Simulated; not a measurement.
# An electron started on one Sn atom in SnCl2 (Pnma), part 2 of 2

Question: is an added electron in SnCl2 (Pnma) a free carrier or a small polaron? The trial puts it on one Sn atom. The model is a cell of 96 host atoms; several levels of theory are compared, with their cost.

Plane-wave PAW DFT, PBE0 form with 0.189 exact exchange; relaxation of all atoms of a supercell at fixed charge in a uniform background.

So far. Step 2 (Relaxation with the electron, PBE0 (α = 0.189)): The sizes of the moments in the atoms' spheres add to about 0.3 μB, shared by more than 30 atoms in effect: the carrier has spread out.

In doubt: a hybrid run on one k-point (step 4), which bears on gaps, levels and energies; the hybrid run may have settled on a false gap or state (in some of the runs), so the values of those runs are not to be relied on.

### Step 4. States in the gap, PBE0 (α = 0.189)

Level of this step: plane-wave PAW DFT, PBE0 form with 0.189 exact exchange; single point of a supercell at fixed charge in a uniform background.

A single point on the relaxed atoms asks for the levels and how far each is spread.

File qm1_M1_trap.hyb/input.yaml:

```yaml
crystal:
  checkpoint: "../qm1_M1_trap.hrelax.run"
  host: checkpoint
total_charge: -1
basis:
  ecutwfc: 420
  xc_grid: 2
hamiltonian:
  xc: { preset: pbe0, exx: 0.189 }
kpoints:
  mp_grid: { grid: [1, 1, 1] }
magnetization:
  spin_polarized: true
  initial_magnetization: 1
  spin_locking: { lock_magnetization: hard }
scf:
  occupations: { method: fixed }
  max_iter: 60
output:
  forces: true
  charged_corrections:
    epsilon: [5.4, 5.7, 4.82]
    static_epsilon: [48.97, 74.71, 10.51]
    defect_position: [0.615199, 0.207004, 0.509801]
  eigenvalues: true
  eigenstates: { localisation: true }
  efg: {}
checkpoint:
  read: "../qm1_M1_trap.hrelax.run"
  write: "../qm1_M1_trap.hyb.run"
  compress: false
  write_wavefunctions: true
  write_every: 100000
```

Started as:

```console
$ dft run input.yaml --threads 32 --pin off --max-ram 131891MiB --backend cuda --events-out ev --progress --plain --runs-dir out
```

Numbers of over 12 decimals in the logs are rounded to 6 here.

The program printed:

```text
[...]
crystal.checkpoint: the structure is that of <dir>, a `relax` run, at its step 6: its result, under {"exchange":"pbe","correlation":"pbe","exx":{"coeff":0.189,"omega":null}} at a charge of -1 e; 96 atoms read, 1 with a starting moment; [...]
Sn: output.efg is read without spin–orbit coupling, which moves field gradients at and beside such atoms by some per cent and up to a factor of two; PAW files take it under magnetization.noncollinear and magnetization.spin_orbit
[...]
GPU FFT provider: cuFFT
GPU libraries: cuBLAS 13.8.1, cuFFT 12.4.0, cuSOLVER 12.3.2
[...]
Crystal: 96 atoms, lattice volume = 2458.331 Å³
Basis set: ecut = 420 eV, 48027 PW (Γ), exchange–correlation on 288×162×240 points (8 copies of the dense FFT grid, shifted against one another)
Bands: 545, of which v1, the nominal top of the filled ones, is band 449 counted from 1 (448 counted from 0)
Symmetry: 1 space group operations
[...]
k-points: 1
[...]
Stability of the state it starts from, as read at its close in the collinear treatment: not read, because the functional holds exact exchange (a hybrid, or Hartree-Fock), whose exchange loop this test does not read (fock_operator); its run was given moments
[...]
GPU buffer pool allocated for 1399680 grid points (all kernels)
[...]
Frozen-core exchange: fock
[...]
SCF iter   2: F=-262070.450389 eV  HF=-262070.450389 eV  |Δ(HF+E_count)|=  4.66e-10  Δρ=8.52e-8 (↑8.52e-8 ↓3.46e-8)  dr2=4.83e-10  dr2_m=6.64e-11  M=1.000 μB ∫|m|=1.168 μB sched 1.00e-12)  Hψ=2406
SCF 1 converged in 2 iterations: F = -262070.450389 eV  dr2 = 4.83e-10
[...]
hybrid outer 1: dexx = +1.469e-9 eV, tail = 1.13e-9 eV
[...]
SCF 2 converged in 4 iterations: F = -262070.450389 eV  dr2 = 7.37e-11
[...]
hybrid outer 2: dexx = +6.766e-9 eV, tail = 2.64e-9 eV, first dr2_mag = 9.42e-11 eV (risen), Δε = 7.31e-6 eV (about 1.37e-6 eV left of the loop's levels), ΔF = 1.52e-5 eV/Å (tail 2.48e-4)
[...]
SCF 3 converged in 2 iterations: F = -262070.450389 eV  dr2 = 1.69e-11
[...]
Magnetization: 1.0000 μB (449.0000 up, 448.0000 down)
Absolute magnetization: 1.1786 μB (∫|ρ↑−ρ↓|, with the PAW one-centre terms)
[...]
Per-site moments (μB) at R_I (Å): [(0.013227, 1.094936), (0.013496, 1.094757), (0.013259, 1.093557), [... 6 left out ...]
Free energy (F): -262070.450389 eV
[...]
Internal energy: -262070.450389 eV  (E = F + TS)
E sigma→0 (E₀):  -262070.450389 eV
Fermi energy:    7.868423 (↑ 7.868423, ↓ 4.097177) eV
[...]
--- Forces (eV/Å), atoms counted from 1 ---
  atom   1  Sn    -0.00173062    -0.00244183    -0.00676228
  atom   2  Sn    -0.00059737     0.00336369    -0.00565385
  [... 4 atoms left out ...]
  [... 90 more lines of this table ...]
  max |Σ_I F_I| component: 1.85e-5 eV/Å
--- PAW observables at the nuclei: V_zz in 10²¹ V/m², potentials from the cell's mean, atoms counted from 1 ---
  [...]
F Makov-Payne    = n/a  (the rows are of the electrons' constant alone; dft place-levels tells what screens the charge)
[...]
--- Band table (eV) ---
[...]
```

The job ended after 24 s (1 × NVIDIA GB200 with 32 threads of Arm Neoverse V2, shared host; peak memory 3.8 GiB).

In the SCF lines HF is the Harris–Foulkes energy and dr2 the Hartree energy of the density residual, in eV; the loop may stop once dr2 is under the threshold and the program's other checks hold. Hψ counts applications of the Hamiltonian.

States next to the filling edge at the first k-point, on the run's own zero (eigenstates.tsv). The participation number counts the atoms that a state is spread over, of 96; bands count from 0.

```
spin  band  energy (eV)  occupation  participation  largest share on  share
down   442        4.004        1.00           45.2              Sn73   0.05
down   443        4.005        1.00           45.4              Sn74   0.05
down   444        4.007        1.00           45.0              Sn26   0.04
down   445        4.007        1.00           45.4              Sn49   0.04
down   446        4.097        1.00           69.1              Sn49   0.02
down   447        4.097        1.00           69.0              Sn51   0.02
down   448        8.424        0.00           75.9              Sn27   0.02
down   449        8.448        0.00           75.3               Sn7   0.02
down   450        8.728        0.00           73.6              Sn75   0.02
down   451        8.772        0.00           53.9              Sn29   0.05
down   452        8.773        0.00           53.2              Sn28   0.05
  up   443        3.996        1.00           45.8              Sn74   0.05
  up   444        3.997        1.00           45.4              Sn26   0.04
  up   445        3.998        1.00           45.8              Sn49   0.04
  up   446        4.091        1.00           77.9              Sn49   0.02
  up   447        4.091        1.00           77.9              Sn51   0.02
  up   448        7.868        1.00           57.3              Sn75   0.03
  up   449        8.430        0.00           57.6               Sn7   0.03
  up   450        8.635        0.00           59.2               Sn2   0.03
  up   451        8.715        0.00           71.1              Sn50   0.02
  up   452        8.741        0.00           57.9              Sn29   0.04
  up   453        8.742        0.00           60.5               Sn6   0.04
```

Under PBE0 form with 0.189 exact exchange at the zone centre alone, the highest filled state is spin up, spread over 57 of 96 atoms, and the lowest empty one, 0.56 eV above it, is spin down, spread over 76 of 96 atoms.

No level is given here: the program refused to align this charged cell with the host.

### Step 5. Relaxing again with PBEsol

The relaxed structure is now handed to a plain semilocal functional and relaxed again, to see what is left without exact exchange or U. The start is the structure of PBE0 (α = 0.189), where the carrier had already spread, so this step is a weak test of trapping.

File qm1_M1_trap.semirelax/input.yaml:

```yaml
crystal:
  checkpoint: "../qm1_M1_trap.hrelax.run"
  host: checkpoint
total_charge: -1
basis:
  ecutwfc: 420
  xc_grid: 2
hamiltonian:
  xc: pbesol
kpoints:
  mp_grid: { grid: [1, 1, 1] }
magnetization:
  spin_polarized: true
  initial_magnetization: 1
  spin_locking: { lock_magnetization: hard }
scf:
  occupations: { method: fermi_dirac, width: 0.01 }
  max_iter: 60
output:
  forces: true
  charged_corrections:
    epsilon: [5.4, 5.7, 4.82]
    static_epsilon: [48.97, 74.71, 10.51]
    defect_position: [0.615199, 0.207004, 0.509801]
relax:
  f_tol: 0.02
  max_steps: 60
  escape_saddle: false
checkpoint:
  read: "../qm1_M1_trap.hrelax.run"
  write: "../qm1_M1_trap.semirelax.run"
  compress: false
  write_wavefunctions: true
  write_every: 100000
```

Wall time 5.3 s (1 × NVIDIA GB200 with 32 threads); peak memory 3.4 GiB.

The relaxation took 3 steps and gained 0.03 eV.

From the single point at the end of this step. The sizes of the moments in the atoms' spheres add to about 0.4 μB, shared by more than 30 atoms in effect: the carrier has spread out.

No level is given here: the program refused to align this charged cell with the host.

### Step 6. All levels of theory side by side

```
   level of theory    atoms  atoms that share the moment  localised  time for the trial state
PBE0 (α = 0.189) †  relaxed                 more than 30         no                   2.3 min
            PBEsol  relaxed                 more than 30         no                      11 s
```

† Here the hybrid relaxation or its single point carries a warning about the state that it reached (a narrow gap in its semilocal warm-up or between frontier levels), so a lower state with the carrier may exist.

### Step 7. Summary of results

```yaml
carrier_localised_pbesol: no
state_found_lowest_state_in_doubt_pbe0: spread out
```

With PBE0 (α = 0.189) the electron did not stay localised from this start: it is shared by more than 30 of the 96 atoms in effect. The hybrid relaxation or its single point carries a warning about the state that it reached (a narrow gap in its semilocal warm-up or between frontier levels), so a lower state with the carrier may exist; the numbers describe the state found. It spreads at every relaxed level of theory in the table. Semilocal functionals favour spread carriers, so their answer alone decides nothing. A relaxation step took 19 s with PBE0 (α = 0.189) and 1.8 s with PBEsol. One trial site was relaxed, so another site or form can lie lower. Keep in mind: sampling at the zone centre alone can move energies of charged and open-shell states by tenths of an eV or more in cells of this size; spin–orbit coupling, which can matter with heavy atoms, is left out.

[Logs are printed without paths, hosts, clocks, repeated set-up lines and the standing remarks that a program may print on its own settings, such as how far it seeks lower states.]

[Hosts, paths, dates, database ids (printed as entryN), source tags and the programs' standing remarks are cut or masked in the printed files.]

[For some hosts the program warned that the k-mesh of the response run may be too coarse for force constants and the static dielectric constant; such warnings are not shown here.]
